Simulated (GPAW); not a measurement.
# Bilayer MgCl2: surface electronic structure, part 2 of 3

How far below the vacuum do the levels of bilayer MgCl2 lie, and where along the normal do they sit?

GPAW 26.7.0; DFT, PBEsol, PAW datasets of GPAW, plane waves, scalar-relativistic.

So far: The structure; Relaxation.

### 3. Bands by layer

This is the main run. States are solved along the surface zone's path and weighed by where they lie along the normal, since photoemission sees the top layers.

Contents of run.py:

```python
import json
import numpy as np
from ase import Atoms
from ase.parallel import paropen
from gpaw import GPAW, PW, FermiDirac, Mixer, MixerDif, setup_paths

setup_paths.insert(0, '.')
atoms = Atoms(['Cl', 'Mg', 'Cl', 'Cl', 'Mg', 'Cl'],
              cell=[[3.933483, 0.0, 0.0], [0.0, 3.933483, 0.0], [0.0, 0.0, 23.326278]],
              scaled_positions=[[0.0, 0.5, 0.677508], [0.5, 0.5, 0.621333], [0.5, -0.0, 0.565168], [-0.0, 0.5, 0.434832], [0.5, 0.5, 0.378667], [0.5, 0.0, 0.322492]],
              pbc=(True, True, True))
params = dict(mode=PW(420),
              xc='PBEsol',
              kpts={'size': (8, 8, 1), 'gamma': True},
              occupations=FermiDirac(0.02),
              nbands=-11,
              maxiter=200,
              txt='gs.txt',
              mixer=Mixer(0.05, 8, 80))
atoms.calc = calc = GPAW(**params)
atoms.get_potential_energy()
ef = calc.get_fermi_level()
nk, ns = len(calc.get_ibz_k_points()), calc.get_number_of_spins()
out = dict(free=atoms.get_potential_energy(force_consistent=True), ef=ef, nel=calc.get_number_of_electrons(), cell=atoms.cell[:], frac=atoms.get_scaled_positions(wrap=False),
           eig=[[calc.get_eigenvalues(k, s) for k in range(nk)] for s in range(ns)], forces=atoms.get_forces(apply_constraint=False))
out['v'] = calc.get_electrostatic_potential().mean(axis=(0, 1))
out['site_potential'] = calc.get_atomic_electrostatic_potentials()
dos = calc.dos(shift_fermi_level=False)
e = ef + np.arange(-30, 12, 0.05)
out['e'], out['dos'] = e - ef, dos.raw_dos(e, width=0.12)
kpts = [[0.5, 0.5, 0.0], [0.475, 0.475, 0.0], [0.45, 0.45, 0.0], [0.425, 0.425, 0.0], ..., [0.5, 0.464286, 0.0]]  # list cut here
bands = calc.fixed_density(kpts=kpts, symmetry='off', txt='bands.txt', convergence={'bands': -2})
out['band_e'] = [[bands.get_eigenvalues(k, s) for k in range(len(kpts))] for s in range(ns)]
bands.write('bands.gpw', mode='all')
with paropen('out.json', 'w') as f:
    json.dump(out, f, default=lambda a: a.tolist())
```

On the command line:

```
$ gpaw-setup -f PBEsol Cl > setup.log
$ gpaw-setup -f PBEsol Mg > setup.log
$ OMP_NUM_THREADS=1 mpirun -n 4 gpaw python run.py > run.log
```

The program printed:

```text
__  _  _
 | _ |_)|_||  |
 |__||  | ||/\| - 26.7.0

units:  Angstrom and eV
cores:  4
OpenMP: True

Versions:

Paths:

Git-hashes:

OMP_NUM_THREADS: 1

Environment variables:
  GPAW_CPUPY:          False
  GPAW_DEBUG:          False
  GPAW_MPI_BACKEND:    cgpaw
  GPAW_MPI_OPTIONS:    None
  GPAW_NO_C_EXTENSION: False
  GPAW_NO_GPU_MPI:     False
  GPAW_TRACE:          False
  GPAW_USE_GPUS:       False

Input parameters:
  mode=PW(ecut=420.0),
  kpts=MonkhorstPack(size=(8, 8, 1), gamma=True),
  maxiter=200,
  mixer=Pulay(name='pulay', nmaxold=8, beta=0.05, weight=80, sigma=0.015, g_ss=None),
  nbands=-11,
  occupations=Occupations(name='fermi-dirac', width=0.02, fixmagmom=False),
  xc=XC(name='PBEsol')

Diagonalizing LCAO Hamiltonian
Converting LCAO to pw mode
   .---------.
  /|         |
 * |         |
 | |         |
 | |         |
 | |         |
 | |         |
 | |         |
 | |         |
 | |         |
 |Cl         |
 | |         |
 | |   Mg    |
 | |         |
 | |         |
 | |  Cl     |
 | |         |
 |Cl         |
 | |         |
 | |   Mg    |
 | |         |
 | |         |
 | |  Cl     |
 | |         |
 | |         |
 | |         |
 | |         |
 | |         |
 | |         |
 | .---------.
 |/         /
 *---------*

Atoms  # Å, Bohr magnetons
|   | symbol |        x |        y |         z |    initial magnetic moments |
|---|--------|----------|----------|-----------|-----------------------------|
| 0 |     Cl | 0.000000 | 1.966741 | 15.803740 | ( 0.0000,  0.0000,  0.0000) |
| 1 |     Mg | 1.966741 | 1.966741 | 14.493386 | ( 0.0000,  0.0000,  0.0000) |
| 2 |     Cl | 1.966741 | 0.000000 | 13.183266 | ( 0.0000,  0.0000,  0.0000) |
| 3 |     Cl | 0.000000 | 1.966741 | 10.143012 | ( 0.0000,  0.0000,  0.0000) |
| 4 |     Mg | 1.966741 | 1.966741 |  8.832892 | ( 0.0000,  0.0000,  0.0000) |
| 5 |     Cl | 1.966741 | 0.000000 |  7.522538 | ( 0.0000,  0.0000,  0.0000) |

Unit cell  # Å
| periodic |        x |        y |         z |   lengths |    angles |
|----------|----------|----------|-----------|-----------|-----------|
|      yes | 3.933483 | 0.000000 |  0.000000 |  3.933483 | 90.000000 |
|      yes | 0.000000 | 3.933483 |  0.000000 |  3.933483 | 90.000000 |
|      yes | 0.000000 | 0.000000 | 23.326278 | 23.326278 | 90.000000 |

Number of symmetries: 8
Symmetry operations  # r_c * U_cc + t_c -> r_c
|   | kind |            matrix            |
|---|------|------------------------------|
| 0 |  E   |  1, 0, 0,  0, 1, 0,  0, 0, 1 |
| 1 |  σ   |  1, 0, 0,  0,-1, 0,  0, 0, 1 |
| 2 |  C2  |  0, 1, 0,  1, 0, 0,  0, 0,-1 |
| 3 |  S4  |  0, 1, 0, -1, 0, 0,  0, 0,-1 |
| 4 |  S4  |  0,-1, 0,  1, 0, 0,  0, 0,-1 |
| 5 |  C2  |  0,-1, 0, -1, 0, 0,  0, 0,-1 |
| 6 |  σ   | -1, 0, 0,  0, 1, 0,  0, 0, 1 |
| 7 |  C2  | -1, 0, 0,  0,-1, 0,  0, 0, 1 |

BZ-sampling:
  Number of BZ points: 64
  Number of IBZ points: 15

  Monkhorst-Pack size: [8, 8, 1]
  Monkhorst-Pack shift: [0.0625, 0.0625, 0.0]

K-points  # in reciprocal-cell coordinates
|     |                                coordinates |     weight |
|-----|--------------------------------------------|------------|
|   0 | (  0.00000000,   0.00000000,   0.00000000) | 0.01562500 |
|   1 | (  0.12500000,   0.00000000,   0.00000000) | 0.06250000 |
|   2 | (  0.12500000,   0.12500000,   0.00000000) | 0.06250000 |
|   3 | (  0.25000000,   0.00000000,   0.00000000) | 0.06250000 |
|   4 | (  0.25000000,   0.12500000,   0.00000000) | 0.12500000 |
|   5 | (  0.25000000,   0.25000000,   0.00000000) | 0.06250000 |
|   6 | (  0.37500000,   0.00000000,   0.00000000) | 0.06250000 |
|   7 | (  0.37500000,   0.12500000,   0.00000000) | 0.12500000 |
|   8 | (  0.37500000,   0.25000000,   0.00000000) | 0.12500000 |
|   9 | (  0.37500000,   0.37500000,   0.00000000) | 0.06250000 |
| ... |                                            |            |
|  14 | (  0.50000000,   0.50000000,   0.00000000) | 0.01562500 |

Plane wave coefficients: 7093
Cutoff: 420.0 eV

Spin-components: 1 (collinear spins)
Bands:           35
Projectors:      30
Spin-degeneracy: 2
Datatype:        complex128

  Storage: CPU
  Wave functions: 59_581_200 bytes (14_895_300 per core)
  Projectors: 42_558_000 bytes (10_639_500 per core)

Parallelization:
  kpt:    4
  domain: 1
  band:   1

Density:
  Valence electrons: 48.0
  Components: 1
  Grid points: [ 20  20 112]
  Charge: 0.0  # |e|

Potential:
  Grid points: [ 20  20 112]

species:
  Cl:
    name:    Chlorine
    Z:       17.0
    valence: 7
    core:    10
    charge:  0.0  # [|e|]
    compensation charges:
      type: gauss
      rc: 0.25  # [Å]
      lmax: 2
    cutoffs:
      filter: 1.40  # [Å]
      core: 1.49  # [Å]
    projectors
    | kind |    occ | energy [eV] | rcut [Å] |
    |------|--------|-------------|----------|
    |   3s |  2.000 |     -20.615 |    0.794 |
    |   3p |  5.000 |      -8.561 |    0.794 |
    |    s |        |       6.597 |    0.794 |
    |    p |        |      18.651 |    0.794 |
    |    d |        |       0.000 |    0.794 |

    Using partial waves for Cl as LCAO basis

  Mg:
    name:    Magnesium
    Z:       12.0
    valence: 10
    core:    2
    charge:  0.0  # [|e|]
    compensation charges:
      type: gauss
      rc: 0.33  # [Å]
      lmax: 2
    cutoffs:
      filter: 1.86  # [Å]
      core: 0.54  # [Å]
    projectors
    | kind |    occ | energy [eV] | rcut [Å] |
    |------|--------|-------------|----------|
    |   2s |  2.000 |     -79.588 |    1.090 |
    |   3s |  2.000 |      -4.679 |    1.090 |
    |   2p |  6.000 |     -46.550 |    1.085 |
    |   3p |  0.000 |      -1.306 |    1.085 |
    |    d |        |       0.000 |    1.037 |

    Using partial waves for Mg as LCAO basis

Reference energy: -61019.787420  # eV

eigensolver:
  PPCG
  Converge bands: occupied
  niter=2

density mixing:
  Pulay-Mixer
  Linear mixing parameters: 0.05
  Old densities: 8
  Fourier metric: weight=80, sigma=0.015

occupation numbers:
  Fermi-Dirac:
    width: 0.0200  # eV

poisson solver:
  ecut: 3360.0  # eV

xc functional:
  name: PBEsol with 2 nearest neighbor stencil

Initialization done in: 1.490 s

convergence criteria:
- Maximum [total energy] change in last 3 cyles: 0.0005 eV / valence electron
- Maximum integral of absolute [dens]ity change: 0.0001 electrons / valence electron
- Maximum integral of absolute [eigenst]ate change: 4e-08 eV^2 / valence electron
maximum number of iterations: 200

SCF iterations
|iter     |     time |      energy | eigst |  dens |
|---------|----------|-------------|-------|-------|
|iter:   1|       0s |  -22.459266 | -0.19 |       |
|iter:   2|       1s |  -22.353897 | -1.36 | -1.21 |
|iter:   3|       3s |  -21.819805 | -1.34 | -1.25 |
|iter:   4|       5s |  -21.802883 | -1.83 | -1.54 |
|iter:   5|       6s |  -21.825204c| -2.29 | -1.65 |
|iter:   6|       8s |  -21.821658c| -2.73 | -2.22 |
|iter:   7|      10s |  -21.817774c| -3.10 | -2.39 |
|iter:   8|      11s |  -21.817527c| -3.95 | -2.88 |
|iter:   9|      13s |  -21.817495c| -4.63 | -2.96 |
|iter:  10|      15s |  -21.817386c| -4.81 | -3.17 |
|iter:  11|      16s |  -21.817392c| -5.14 | -3.55 |
|iter:  12|      18s |  -21.817389c| -5.77 | -3.76 |
|iter:  13|      20s |  -21.817391c| -6.10 | -3.99 |
|iter:  14|      21s |  -21.817391c| -6.48 | -4.24c|
|iter:  15|      23s |  -21.817391c| -6.81 | -4.87c|
|iter:  16|      25s |  -21.817391c| -7.14 | -4.97c|
|iter:  17|      26s |  -21.817391c| -7.43c| -5.44c|

Converged in 17 steps
SCF loop duration: 28.081 s (1.652 s/step)
Energy contributions relative to reference atoms: (reference = -61019.787420)

Energy contributions:
  Kinetic:          18.049039
  Coulomb:         -17.860638
  Zero:             -0.095997
  External:          0.000000
  Xc:              -21.909795
  Entropy:          -0.000000
  Spinorbit:         0.000000
  ----------------------------
  Free energy:     -21.817391
  Extrapolated:    -21.817391

dipole moment: (-29.463048, -29.463048, 0.000055)  # |e|*Ang

Fermi level: -2.511
Eigenvalues  # (at kpt = [0.000, 0.000, 0.000])
| band index |      eig [eV] | occ [0-2] |
|------------|---------------|-----------|
|          0 |       -77.915 |     2.000 |
|        ... |               |           |
|         16 |        -6.042 |     2.000 |
|         17 |        -6.042 |     2.000 |
|         18 |        -5.560 |     2.000 |
|         19 |        -5.218 |     2.000 |
|         20 |        -4.855 |     2.000 |
|         21 |        -4.855 |     2.000 |
|         22 |        -4.817 |     2.000 |
|         23 |        -4.817 |     2.000 |
|         24 |         0.293 |     0.000 |
|         25 |         0.845 |     0.000 |
|         26 |         1.659 |     0.000 |
|         27 |         1.722 |     0.000 |
|         28 |         2.969 |     0.000 |
|         29 |         3.227 |     0.000 |
|         30 |         3.807 |     0.000 |
|         31 |         4.075 |     0.000 |
|        ... |               |           |
|         34 |         5.971 |     0.000 |

Gap: 5.051 eV
Transition (v -> c):
  (s=0, k=10, n=23, [0.50, 0.00, 0.00]) -> (s=0, k=0, n=24, [0.00, 0.00, 0.00])
Direct/indirect transitions are different
Direct gap: 5.111 eV
Transition at: (s=0, k=0, n=23, [0.00, 0.00, 0.00])

Forces  # eV/Ang
|        x |       y |        z |
|----------|---------|----------|
| -0.00000 | 0.00000 |  0.00252 |  # Cl   0
|  0.00000 | 0.00000 | -0.00713 |  # Mg   1
| -0.00000 | 0.00000 | -0.00506 |  # Cl   2
|  0.00000 | 0.00000 |  0.00506 |  # Cl   3
|  0.00000 | 0.00000 |  0.00713 |  # Mg   4
| -0.00000 | 0.00000 | -0.00252 |  # Cl   5

Force computation time: 0.282  # s
```

Elapsed: 4.7 min, on 4 MPI ranks of Arm Neoverse V1, shared host; 19 min of CPU time.

This step gave:

* Fermi energy: -2.511 eV

A(k,E), total over k along the path and E. Zero: valence-band maximum.

Ten even steps from '_' (0.0 eV⁻¹) to '@' (6.5 eV⁻¹), each cell a mean:
```
++++==::....::--::==--......--==..__::--====--..____..==++++
______________..--::..--==--....--==::______________________
________________..::::::::::::--..__________________________
____________________..::::::..______________________________
____________________________________________________________
____________________________________________________________
____________________________________________________________
____________________________________________________________
____________________________________________________________
____________________________________________________________
____________________________________________________________
____________________________________________________________
....::--====++++##%%@@@@@@@@@@%%%%##**********++====--::....
%%%%%%####%%%%%%##**++++++++++++****##########%%%%@@%%%%%%%%
@@@@@@%%##****++++**%%@@@@@@%%##****########****++++##%%@@@@
++++++++++++++**%%##**++++++**##++==============++**++++++++
__....::--======....__________..--====::..................__
======--..__________________________..::------------========
____________________________________________________________
____________________________________________________________
____________________________________________________________
____________________________________________________________
```
Columns: k along the path (Å⁻¹) from 0 to 2.73; rows upwards: E (eV) from -5.45 to 7.09.

A(k,E), top over k along the path and E. Zero: valence-band maximum.

Ten even steps from '0' (0.00 eV⁻¹) to '9' (1.92 eV⁻¹), each cell a mean:
```
554211332331013420122220001455
000000013213331122100000000000
000000001233332210000000000000
000000000012221000000000000000
000000000000000000000000000000
000000000000000000000000000000
000000000000000000000000000000
000000000000000000000000000000
000000000000000000000000000000
000000000000000000000000000000
000000000000000000000000000000
000000000000000000000000000000
112334456788889999998887643211
888888887655554444555667999988
999876655789987533332223346899
444455567765567864433333333444
011234441100000156632222221110
444310000000000000145555555444
000000000000000000000000000000
000000000000000000000000000000
000000000000000000000000000000
000000000000000000000000000000
```
Columns: k along the path (Å⁻¹) from 0 to 2.73; rows upwards: E (eV) from -5.45 to 7.09.

A(k,E), middle over k along the path and E. Zero: valence-band maximum.

Ten even steps from '_' (0.01 eV⁻¹) to '@' (2.55 eV⁻¹), each cell a mean:
```
====--......::....==--..__..--==..__..------::..____..--====
______________..::....--==--....::--::______________________
________________..::..........::..__________________________
____________________..::::::..______________________________
____________________________________________________________
____________________________________________________________
____________________________________________________________
____________________________________________________________
____________________________________________________________
____________________________________________________________
____________________________________________________________
____________________________________________________________
..::::--==++++**##@@@@@@@@@@@@@@%%####********++++==--::::..
######****######**++==========++++************##############
%%%%%%%%##**++====++##@@@@@@%%******************++++**%%%%%%
++++++++++++++**####**======++**==------========++****++++++
____..::--====--..____________..--==--::................____
====----..__________________________..::--------------======
____________________________________________________________
____________________________________________________________
____________________________________________________________
____________________________________________________________
```
Columns: k along the path (Å⁻¹) from 0 to 2.73; rows upwards: E (eV) from -5.45 to 7.09.

(Part 2 of 3 ends here.)

[Logs are printed without paths, hosts, clocks, repeated set-up lines and the standing remarks that a program may print on its own settings, such as how far it seeks lower states.]

[Hosts, paths, dates, database ids (printed as entryN), source tags and the programs' standing remarks are cut or masked in the printed files.]

[Maps of the electrostatic potential energy from the unnamed code leave out the sawtooth potential of an applied field or a dipole correction, so their vacuum need not be flat; work functions include it.]
